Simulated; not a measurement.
## InAs (F-43m): thermal expansion under pressure

Aim: how pressure changes the thermal expansion of InAs.

Program: an electronic-structure code. Level of theory: DFT RPBE, scalar-relativistic, plane waves, PAW. Results are calculated unless marked as measured.

The database entry behind the starting cell differs from later determinations by our own check (about 0.4 % short), so it need not match the best structure at ambient conditions.

## Step 1: The structure

The structure is cubic, space group F-43m (No. 216). The conventional cell has a = 6.036 Å, b = 6.036 Å, c = 6.036 Å, α = 90.00°, β = 90.00°, γ = 90.00°. Nearest to In lie 4 As at 2.61 Å. Nearest to As lie 4 In at 2.61 Å. Farther neighbours are not listed.

## Step 2: A first coarse run

Before spending time, one coarse run tells the gap and the pressure of the starting cell.

Input file input.yaml:

```yaml
crystal:
  lattice:
    - [0.0, 3.018, 3.018]
    - [3.018, 0.0, 3.018]
    - [3.018, 3.018, 0.0]
  atoms:
    - { symbol: In, position: [0.0, 0.0, 0.0] }
    - { symbol: As, position: [0.25, 0.25, 0.25] }
kpoints:
  mp_grid: { grid: [6, 6, 6] }
hamiltonian:
  xc: rpbe
scf:
  occupations: { method: gaussian, width: 0.1 }
  lower_state_search: "off"
output:
  forces: true
  stress: true
  eigenvalues: true
```

Command:

```bash
dft run input.yaml --threads 8 --pin off --max-ram 16384MiB --backend cpu --events-out ev --progress --plain --runs-dir out
```

Numbers of over 12 decimals in the logs are rounded to 6 here.

The log of the run:

```text
Engine: dft, aarch64-unknown-linux-gnu
Pseudopotentials: kind: paw
Pseudopotential: In, paw, valence charge 13, recommended cutoff 420 eV (normal), In.paw
Pseudopotential: As, paw, valence charge 15, recommended cutoff 420 eV (normal), As.paw
Functional definition: RPBE
  parameter kappa = 0.804
  parameter beta = 0.066725
  exchange = rpbe_x(kappa = kappa, mu = beta*pi^2/3)
  correlation = pbe_c(beta = beta)
Crystal: 2 atoms, lattice volume = 54.978 Å³
Basis set: ecut = 420 eV, 1067 PW (Γ), exchange–correlation on 60×60×60 points (8 copies of the dense FFT grid, shifted against one another)
Bands: 18, of which v1, the nominal top of the filled ones, is band 14 counted from 1 (13 counted from 0)
Symmetry: 24 space group operations
Space group: F-43m (ITA 216), of the structure as read, at distance tolerance 3.8e-5 Å
k-points: 16 of 216 (time reversal used)
Non-local potential: In, projectors of the file, l = 0: 2, l = 1: 2, l = 2: 2, l = 3: 2
Non-local potential: As, projectors of the file, l = 0: 2, l = 1: 2, l = 2: 3, l = 3: 1
PAW form: soft (Blöchl's): semilocal exchange-correlation on the pseudo side does not see the compensation charge
PAW frozen core: In, regenerated for the run's functional, and the local potential with it (the file was generated under x = pbe(κ = 0.804, μ = 0.219515), c = pbe(β = 0.066725))
PAW frozen core: As, regenerated for the run's functional, and the local potential with it (the file was generated under x = pbe(κ = 0.804, μ = 0.219515), c = pbe(β = 0.066725))
PAW one-centre angular grid: In, 590 points (default); XC on 64 Gauss nodes
PAW one-centre angular grid: As, 590 points (default); XC on 64 Gauss nodes
Initial density: superposition of atomic densities (neutral atoms: chi_scale 0, normalization atom), corrected by the library's trained network
Initial wavefunctions: pseudopotential atomic-orbital guess
Functional: x = rpbe, c = pbe(β = 0.066725)
SCF iter   1: F=—  HF=-10468.677098 eV  |F-HF|=—  |Δ(HF+E_count)|=         —  Δρ=3.15e-3  dr2=5.08e-3  ethr=1.77e-3  ⟨swp⟩=5.6  Hψ=1391  notcnv=0
preconditioner: auto → none  [insulator: Δε(μ)=1.044 eV  Ē_g=14.878 eV  σ=0.100 eV  W_gap=0.69  n_scr=14 (ndim 8)  ℏωp=21.2 eV  f_vac=0.106  D(μ)=0.16/eV (n_scr^D=0)  ε∞_Penn≈3.0]
SCF iter   2: F=—  HF=-10468.674517 eV  |F-HF|=—  |Δ(HF+E_count)|=   2.58e-3  Δρ=8.45e-4  dr2=5.24e-4  ethr=1.81e-5  ⟨swp⟩=2.0  Hψ=560  notcnv=0
SCF iter   3: F=—  HF=-10468.674385 eV  |F-HF|=—  |Δ(HF+E_count)|=   1.32e-4  Δρ=3.64e-4  dr2=5.72e-5  ethr=1.87e-6  ⟨swp⟩=2.0  Hψ=433  notcnv=0
SCF iter   4: F=—  HF=-10468.674409 eV  |F-HF|=—  |Δ(HF+E_count)|=   2.45e-5  Δρ=8.74e-5  dr2=3.23e-6  ethr=2.04e-7  ⟨swp⟩=3.0  Hψ=513  notcnv=0
SCF iter   5: F=—  HF=-10468.674409 eV  |F-HF|=—  |Δ(HF+E_count)|=   2.71e-7  Δρ=3.06e-5  dr2=3.50e-7  ethr=1.15e-8  ⟨swp⟩=2.0  Hψ=513  notcnv=0
SCF iter   6: F=-10468.674409 eV  HF=-10468.674409 eV  |F-HF|=6.46e-9  |Δ(HF+E_count)|=   3.87e-7  Δρ=6.76e-6  dr2=1.39e-8  ethr=3.57e-10  ⟨swp⟩=5.9  Hψ=1257  notcnv=0
SCF 1 converged in 6 iterations: F = -10468.674409 eV  dr2 = 1.39e-8
  greatest PAW one-centre occupation: 0.999 electrons in one spin orbital (limit 2), on the As atom at site 1 (counted from 0), in its partial waves of l = 2
SCF converged after 6 iterations
Free energy (F): -10468.674409 eV
Harris-Foulkes:  -10468.674409 eV  (|F-HF|=6.46e-9)
Internal energy: -10468.673600 eV  (E = F + TS)
E sigma→0 (E₀):  -10468.674005 eV
Entropy (-TS):   -0.000809 eV (-0.404 meV/atom)
Fermi energy:    8.078036 eV
--- Per-component energies (eV) ---
  E_band       = -306.119744
  E_kinetic    = 347.248059
  E_local      = -3266.948178  (includes V_loc(G=0)·N_el)
  E_nonlocal   = -304.932975
  E_hartree    = 1583.746825
  E_xc         = -295.265291
  E_vxc        = -178.354725  (∫ρ·V_xc dr)
  E_paw        = -6004.555858  (= ΣΔE_a)
  E_vpaw       = -70.630631  (= ΣTr[D̂ρ^β])
  E_aug_tail   = 0.000035  (compensation charges beyond the density's cutoff)
  E_ewald      = -2527.799418
  E_core_change = -0.166799  (= ΣΔE_core)
  E_smearing   = -0.000809  (= −TS)
  E_closure    = -0.000000  (closes the sum)
  Σ components = -10468.674409   (vs F -10468.674409, Δ=0.00e0)
--- Forces (eV/Å), atoms counted from 1 ---
  atom   1  In     0.00000000     0.00000000    -0.00000000
  atom   2  As    -0.00000000     0.00000000     0.00000000
  max |Σ_I F_I| component: 2.13e-16 eV/Å
--- Stress (GPa, compression-positive) ---
        6.100704       0.000000      -0.000000
        0.000000       6.100704       0.000000
       -0.000000       0.000000       6.100704
  P = ⅓ Tr σ = 6.1007 GPa (61.007 kbar)
--- Band table (eV; the first three rows and the last of 16) ---
  k-point 0: bands = [... 10 lower, -3.8172, 7.9966, 8.0393, 8.0393, 8.0393, 11.9993, 11.9993, 11.9993]
  k-point 1: bands = [... 10 lower, -3.5333, 5.5849, 7.7262, 7.7262, 9.3883, 12.4445, 12.4445, 12.4513]
  k-point 2: bands = [... 10 lower, -2.8268, 3.3364, 7.2466, 7.2466, 9.2615, 12.8121, 12.8121, 14.3296]
  k-point 15: bands = [... 10 lower, -1.7528, 2.3290, 5.2411, 5.2992, 11.2278, 11.5562, 14.5792, 15.1449]
```

Elapsed: 1 s, on 8 threads of Arm Neoverse V1, shared host; peak memory 0.36 GiB; 2.7 s of CPU time.

In the SCF lines HF is the Harris–Foulkes energy and dr2 the Hartree energy of the density residual, in eV; the loop may stop once dr2 is under the threshold and the program's other checks hold. Hψ counts applications of the Hamiltonian.

This step gave:

```
pressure          : 6.101 GPa
volume per atom   : 27.49 Å³/atom
gap on the k-mesh : 0 eV
```

The start is under 6.1 GPa at this level and looks like a metal on this mesh.

## Step 3: Finding the static equilibrium

The vibrations must be taken about the equilibrium of this functional, not about the starting cell, so the structure is relaxed.

input.yaml, the sections that differ from step 2:

```yaml
kpoints:
  mp_grid: { grid: [12, 12, 12] }
output:
  forces: true
  stress: true
  eigenvalues: true
  write_density: true
  write_potential: true
  elf: true
  volumetric_format: npy
relax:
  adjacent_minimum: "off"
  f_tol: 0.005
  max_steps: 80
  cell: { stress_tol: 0.05 }
# crystal, hamiltonian, scf: as in step 2
```

The log of the run:

```text
[...]
Crystal: 2 atoms, lattice volume = 54.978 Å³
Basis set: ecut = 420 eV, 1067 PW (Γ), exchange–correlation on 60×60×60 points (8 copies of the dense FFT grid, shifted against one another)
Bands: 18, of which v1, the nominal top of the filled ones, is band 14 counted from 1 (13 counted from 0)
Symmetry: 24 space group operations
[...]
k-points: 72 of 1728 (time reversal used)
[...]
SCF iter   1: F=—  HF=-10468.695289 eV  |F-HF|=—  |Δ(HF+E_count)|=         —  Δρ=3.22e-3  dr2=5.93e-3  ethr=1.77e-3  ⟨swp⟩=5.5  Hψ=6234  notcnv=0
[...]
SCF iter   6: F=-10468.692299 eV  HF=-10468.692298 eV  |F-HF|=2.50e-8  |Δ(HF+E_count)|=   5.27e-7  Δρ=5.94e-6  dr2=1.02e-8  ethr=3.57e-10  ⟨swp⟩=9.8  Hψ=9118  notcnv=0
SCF 1 converged in 6 iterations: F = -10468.692299 eV  dr2 = 1.02e-8
  Residual-converged pass: ⟨swp⟩=1.0  Hψ=1586  notcnv=0  max |occ|·‖R‖ = 7.0e-9 eV (tolerance 1.0e-8 eV)  dr2=1.02e-8  dr2_onsite=6.87e-9  max |Δocc| = 3.1e-10
[...]
relax step   1: F+E_penalty+E_count = -10468.69229851 eV  Δ(F+E_penalty+E_count) = +0.000e0 eV  max|allowed force component| = 1.203e-16 eV/Å  Δτ_max = 0.0000 Å  P = +6.021 GPa  Ω = 54.978 Å³  (6 SCF iters, dr2 threshold 1.00e-7 eV, accepted)
Crystal: 2 atoms, lattice volume = 62.797 Å³
Basis set: ecut = 420 eV, 1243 PW (Γ), exchange–correlation on 60×60×60 points (8 copies of the dense FFT grid, shifted against one another)
[...]
iter 1 solved again at ethr=4.47e-5 eV; its pass at ethr=3.10e-3 eV (dr2=1.25e-2 eV) is discarded
[...]
SCF iter   6: F=-10468.790232 eV  HF=-10468.790232 eV  |F-HF|=3.61e-7  |Δ(HF+E_count)|=   4.85e-6  Δρ=1.42e-5  dr2=1.42e-7  ethr=7.14e-10  ⟨swp⟩=11.9  Hψ=12291  notcnv=0
SCF 2 converged in 6 iterations: F = -10468.790232 eV  dr2 = 1.42e-7
[...]
relax step   2: F+E_penalty+E_count = -10468.79023226 eV  Δ(F+E_penalty+E_count) = -9.793e-2 eV  max|allowed force component| = 3.787e-17 eV/Å  Δτ_max = 0.0000 Å  P = -1.063 GPa  Ω = 62.797 Å³  energy of the carried Pulay correction = -1.779e-3 eV  (6 SCF iters, dr2 threshold 2.00e-7 eV, accepted)
Crystal: 2 atoms, lattice volume = 61.485 Å³
[...]
SCF iter   5: F=-10468.795795 eV  HF=-10468.795795 eV  |F-HF|=6.04e-8  |Δ(HF+E_count)|=   7.33e-7  Δρ=6.19e-6  dr2=2.11e-8  ethr=7.14e-10  ⟨swp⟩=10.5  Hψ=9935  notcnv=0
SCF 3 converged in 5 iterations: F = -10468.795795 eV  dr2 = 2.11e-8
[...]
relax step   3: F+E_penalty+E_count = -10468.79579535 eV  Δ(F+E_penalty+E_count) = -5.563e-3 eV  max|allowed force component| = 5.276e-17 eV/Å  Δτ_max = 0.0000 Å  P = -0.209 GPa  Ω = 61.485 Å³  energy of the carried Pulay correction = -1.497e-3 eV  (5 SCF iters, dr2 threshold 2.00e-7 eV, accepted)
[...]
relax step   4: F+E_penalty+E_count = -10468.79605980 eV  Δ(F+E_penalty+E_count) = -2.645e-4 eV  max|allowed force component| = 2.718e-17 eV/Å  Δτ_max = 0.0000 Å  P = +0.010 GPa  Ω = 61.171 Å³  energy of the carried Pulay correction = -1.429e-3 eV  (4 SCF iters, dr2 threshold 1.10e-7 eV, accepted)
[...]
SCF iter   7: F=-10468.797386 eV  HF=-10468.797386 eV  |F-HF|=9.09e-12  |Δ(HF+E_count)|=  7.64e-11  Δρ=5.31e-8  dr2=1.37e-12  ethr=1.00e-12  ⟨swp⟩=6.0  Hψ=5101  notcnv=0
SCF 5 converged in 7 iterations: F = -10468.797386 eV  dr2 = 1.37e-12
relax step   5: F+E_penalty+E_count = -10468.79738576 eV  Δ(F+E_penalty+E_count) = -1.326e-3 eV  max|allowed force component| = 3.614e-17 eV/Å  Δτ_max = 0.0000 Å  P = +0.005 GPa  Ω = 61.171 Å³  stress off target by 4.69e-3 GPa  SCF on the basis re-selected at this cell (its energy is not comparable with the rows above)  (7 SCF iters)
basis re-selected at this cell: Δ(F+E_penalty+E_count) = -1.326e-3 eV, ΔP = -0.006 GPa vs the last step (what re-selecting the basis moved, of the pressure what is left beyond the Pulay correction that the steps carried, after the strain that the cell walked since its last selection, with what the two solves' SCF thresholds leave and, on support functions, any second-order correction that the steps lacked; it is no m [...]
SCF converged after 7 iterations
Free energy (F): -10468.797386 eV
[...]
Internal energy: -10468.797224 eV  (E = F + TS)
E sigma→0 (E₀):  -10468.797305 eV
Entropy (-TS):   -0.000162 eV (-0.081 meV/atom)
Fermi energy:    6.748085 eV
[...]
--- Stress (GPa, compression-positive) ---
        0.004694       0.000000       0.000000
       -0.000000       0.004694       0.000000
        0.000000       0.000000       0.004694
  P = ⅓ Tr σ = 0.0047 GPa (0.047 kbar)
--- Band table (eV; the first three rows and the last of 72) ---
  k-point 0: bands = [... 10 lower, -4.5347, 6.0990, 6.6797, 6.6797, 6.6797, 10.5865, 10.5865, 10.5865]
  k-point 1: bands = [... 10 lower, -4.4750, 5.3046, 6.6042, 6.6042, 7.2768, 10.6057, 10.7036, 10.7036]
  k-point 2: bands = [... 10 lower, -4.3026, 4.2312, 6.4179, 6.4179, 7.7104, 10.9026, 10.9776, 10.9776]
  k-point 71: bands = [... 10 lower, -2.8964, 1.4140, 4.1645, 4.2636, 10.4966, 11.0420, 11.4915, 12.8369]
--- Relaxed structure (4 steps of the walk, 4 accepted, 1 SCFs on fresh bases) ---
  F+E_penalty+E_count = -10468.79738576 eV   max|allowed force component| = 3.614e-17 eV/Å   (the final SCF, on the basis selected at the relaxed cell)
  cell:  # Å, volume = 61.1714 Å³
    - [0, 3.127323, 3.127323]
    - [3.127323, 0, 3.127323]
    - [3.127323, 3.127323, 0]
  atoms:
    - { symbol: In, position: [0, 0, 0] }
    - { symbol: As, position: [0.25, 0.25, 0.25] }
```

The job ended after 7.1 s (8 threads; peak memory 0.52 GiB; 50 s of CPU time).

Step by step:

| step | energy less that of the first step (eV) | largest force component (eV/Å) | pressure (GPa) | volume (Å³) |
| --- | --- | --- | --- | --- |
| 1 | 0.0000 | 0.0000 | 6.02 | 54.98 |
| 2 | -0.0979 | 0.0000 | -1.06 | 62.80 |
| 3 | -0.1035 | 0.0000 | -0.21 | 61.48 |
| 4 | -0.1038 | 0.0000 | 0.01 | 61.17 |
| 5* | -0.1051 | 0.0000 | 0.00 | 61.17 |

Relaxation steps marked * repeat the geometry before them on a plane-wave basis chosen anew for their cell, so energy and pressure can jump there.

Forces are held to the 24 operations that the run works with; a distortion that breaks them can't arise in this run.

| conventional cell, symmetrised | before | after | change |
| --- | --- | --- | --- |
| a (Å) | 6.036 | 6.255 | +3.6 % |
| b (Å) | 6.036 | 6.255 | +3.6 % |
| c (Å) | 6.036 | 6.255 | +3.6 % |
| volume (Å³/atom) | 27.49 | 30.59 | +11.3 % |

The relaxed structure:

```
In As
1.0
     0.00000    3.12732    3.12732
     3.12732    0.00000    3.12732
     3.12732    3.12732    0.00000
In As
1 1
Direct
  0.00000 0.00000 0.00000
  0.25000 0.25000 0.25000
```

Numbers from this step:

| Property | Result |
| --- | --- |
| pressure | 0.004694 GPa |
| volume per atom | 30.59 Å³/atom |

ELF in the ac plane of a cell with a along [110], b along [-110] and c along [001] of the cube at fractional y = 0.000, with atoms of In and As within 0.2 Å of it. It is the smooth field of the valence electrons, not physical close to the nuclei.

Ten even steps from '0' (0.00) to '9' (0.73), each cell a mean:
```
0134788874310023588885320
2236998996322234899998432
3359976799533337986689733
2479842489742359963369953
2378743488732258863368852
0258875788520137886688731
0136888886310025788887520
0014688863100002578875200
0001345431000000235532000
0000011100000000011110000
0000000000000000000000000
1100000000011100000000001
2210000000122221000000122
2221000001222222100001222
3332100012333333210012333
1233221223321133221122331
0033445443300023345543320
```
Columns run along a (8.8 Å), rows up along c (6.3 Å), edges of the conventional cell, whose origin can differ from the input's. Atoms in or near the plane, at fractional coordinates: In at (0.50, 0.00), In at (0.00, 0.00), As at (0.75, 0.75), As at (0.25, 0.75).

Electrostatic potential energy in the ac plane of a cell with a along [110], b along [-110] and c along [001] of the cube at fractional y = 0.000, with atoms of In and As within 0.2 Å of it. With pseudopotentials it is smooth inside the atoms' cores, unlike the true potential.

Values in eV, 9 rows by 16 columns, each cell a mean:
```
-32 -15   4   3   2   5  -7 -29 -32 -15   4   3   2   5  -7 -29
 -1   4  -2  -1   2  -5   5   0  -1   4  -2  -1   2  -5   5   0
 10   8  -4   3   7  -6   7   9  10   8  -4   3   7  -6   7   9
 11  10   6  -1  -2   4  10  11  11  10   6  -1  -2   4  10  11
 11  11  10  10   9  10  11  11  11  11  10  10   9  10  11  11
 11  11  11  10  10  10  11  11  11  11  11  10  10  10  11  11
  9   9  10  10  10  10  10   9   9   9  10  10  10  10  10   9
 -9   1   8  10  10   9   4  -6  -9   1   8  10  10   9   4  -6
-34 -19   5   9  10   7 -10 -33 -34 -19   5   9  10   7 -10 -33
```
Columns run along a (8.8 Å; values clipped at the 3rd and 97th percentile), rows up along c (6.3 Å), edges of the conventional cell, whose origin can differ from the input's. Atoms in or near the plane, at fractional coordinates: In at (0.50, 0.00), In at (0.00, 0.00), As at (0.75, 0.75), As at (0.25, 0.75).

Valence density in the ac plane of a cell with a along [110], b along [-110] and c along [001] of the cube at fractional y = 0.000, with atoms of In and As within 0.2 Å of it. It is the smooth field of the valence electrons, not physical close to the nuclei.

Ten steps, logarithmic in the rise over the least value, from '0' (0 e/Å³) to '9' (24 e/Å³), each cell a mean:
```
7631111111367752111111257
5421222221245532122221235
2212356532122211246642112
0112489842110011369962110
0012489842100001269962100
0001256521000001246642100
0000122210000000122221000
0000011100000000011110000
0000000000000000000000000
0000000000000000000000000
0000000000000000000000000
0000000000000000000000000
0000000000000000000000000
1100000000011100000000001
3210000000123321000000123
6531000001356641000000246
8641000001468752100001257
```
Columns run along a (8.8 Å), rows up along c (6.3 Å), edges of the conventional cell, whose origin can differ from the input's. Atoms in or near the plane, at fractional coordinates: In at (0.50, 0.00), In at (0.00, 0.00), As at (0.75, 0.75), As at (0.25, 0.75).

The relaxation ends with a pressure of 0.00 GPa.

## Step 4: A second relaxation

The relaxation is run once more from where the first one ended, as the script does after a large change of volume or of the gap, with mesh and occupations reviewed.

input.yaml, the sections that differ from step 3:

```yaml
crystal:
  lattice:
    - [0.0, 3.1273234887, 3.1273234887]
    - [3.1273234887, 0.0, 3.1273234887]
    - [3.1273234887, 3.1273234887, 0.0]
  atoms:
    - { symbol: In, position: [0.0, 0.0, 0.0] }
    - { symbol: As, position: [0.25, 0.25, 0.25] }
output:
  forces: true
  stress: true
  eigenvalues: true
# kpoints, hamiltonian, scf, relax: as in step 3
```

The log of the run:

```text
[...]
Crystal: 2 atoms, lattice volume = 61.171 Å³
Basis set: ecut = 420 eV, 1243 PW (Γ), exchange–correlation on 60×60×60 points (8 copies of the dense FFT grid, shifted against one another)
Bands: 18, of which v1, the nominal top of the filled ones, is band 14 counted from 1 (13 counted from 0)
Symmetry: 24 space group operations
[...]
k-points: 72 of 1728 (time reversal used)
[...]
k-point 71: bands = [... 10 lower, -2.8964, 1.4140, 4.1645, 4.2636, 10.4966, 11.0420, 11.4915, 12.8369]
--- Relaxed structure (1 steps of the walk, 1 accepted, 1 SCFs on fresh bases) ---
[...]
cell:  # Å, volume = 61.1714 Å³
    - [0.0, 3.1273234887, 3.1273234887]
    - [3.1273234887, 0.0, 3.1273234887]
    - [3.1273234887, 3.1273234887, 0.0]
  atoms:
    - { symbol: In, position: [0.0, 0.0, 0.0] }
    - { symbol: As, position: [0.25, 0.25, 0.25] }
[key lines of the parts left out:]
SCF converged after 5 iterations
Free energy (F): -10468.797386 eV
Fermi energy:    6.748086 eV
P = ⅓ Tr σ = 0.0047 GPa (0.047 kbar)
```

Run time: 3.1 s. Hardware: 8 threads; peak memory 0.52 GiB.

Little changed from the start: no atom moved by 0.005 Å and no cell edge by 0.1 %.

Numbers from this step:

```yaml
pressure: 0.004687 GPa
```

## Step 5: Tight relaxation

The relaxation is repeated with tighter thresholds on force and stress, since phonons are sensitive to what is left; a change of mesh or smearing in the input moves the cell too.

input.yaml, the sections that differ from step 4:

```yaml
scf:
  occupations: { method: methfessel_paxton, width: 0.2 }
  lower_state_search: "off"
relax:
  adjacent_minimum: "off"
  f_tol: 0.001
  max_steps: 60
  cell: { stress_tol: 0.01 }
# crystal, kpoints, hamiltonian, output: as in step 4
```

The log of the run:

```text
[...]
Crystal: 2 atoms, lattice volume = 61.171 Å³
Basis set: ecut = 420 eV, 1243 PW (Γ), exchange–correlation on 60×60×60 points (8 copies of the dense FFT grid, shifted against one another)
Bands: 18, of which v1, the nominal top of the filled ones, is band 14 counted from 1 (13 counted from 0)
Symmetry: 24 space group operations
[...]
k-points: 72 of 1728 (time reversal used)
[...]
k-point 71: bands = [... 10 lower, -2.8965, 1.4139, 4.1644, 4.2635, 10.4965, 11.0420, 11.4915, 12.8369]
--- Relaxed structure (1 steps of the walk, 1 accepted, 1 SCFs on fresh bases) ---
[...]
cell:  # Å, volume = 61.1714 Å³
    - [0.0, 3.1273234887, 3.1273234887]
    - [3.1273234887, 0.0, 3.1273234887]
    - [3.1273234887, 3.1273234887, 0.0]
  atoms:
    - { symbol: In, position: [0.0, 0.0, 0.0] }
    - { symbol: As, position: [0.25, 0.25, 0.25] }
[key lines of the parts left out:]
SCF converged after 6 iterations
Free energy (F): -10468.797046 eV
Fermi energy:    6.725083 eV
P = ⅓ Tr σ = 0.0029 GPa (0.029 kbar)
```

Wall time 3.2 s (8 threads); peak memory 0.52 GiB; 22 s of CPU time.

Little changed from the start: no atom moved by 0.005 Å and no cell edge by 0.1 %.

This step gave:

| Property | Result |
| --- | --- |
| pressure | 0.002851 GPa |

The residual pressure is 0.0029 GPa, small enough for phonons.

(Part 1 of 3 ends here.)

[Logs are printed without paths, hosts, clocks, repeated set-up lines and the standing remarks that a program may print on its own settings, such as how far it seeks lower states.]

[Hosts, paths, dates, database ids (printed as entryN), source tags and the programs' standing remarks are cut or masked in the printed files.]

[A step with changed settings may run another functional than the one named; its input shows which.]

[Pressures of single members of a volume series are the stress at the run's cutoff; with an incomplete basis they can lie off −dE/dV of the same runs, and they are not shown converged.]
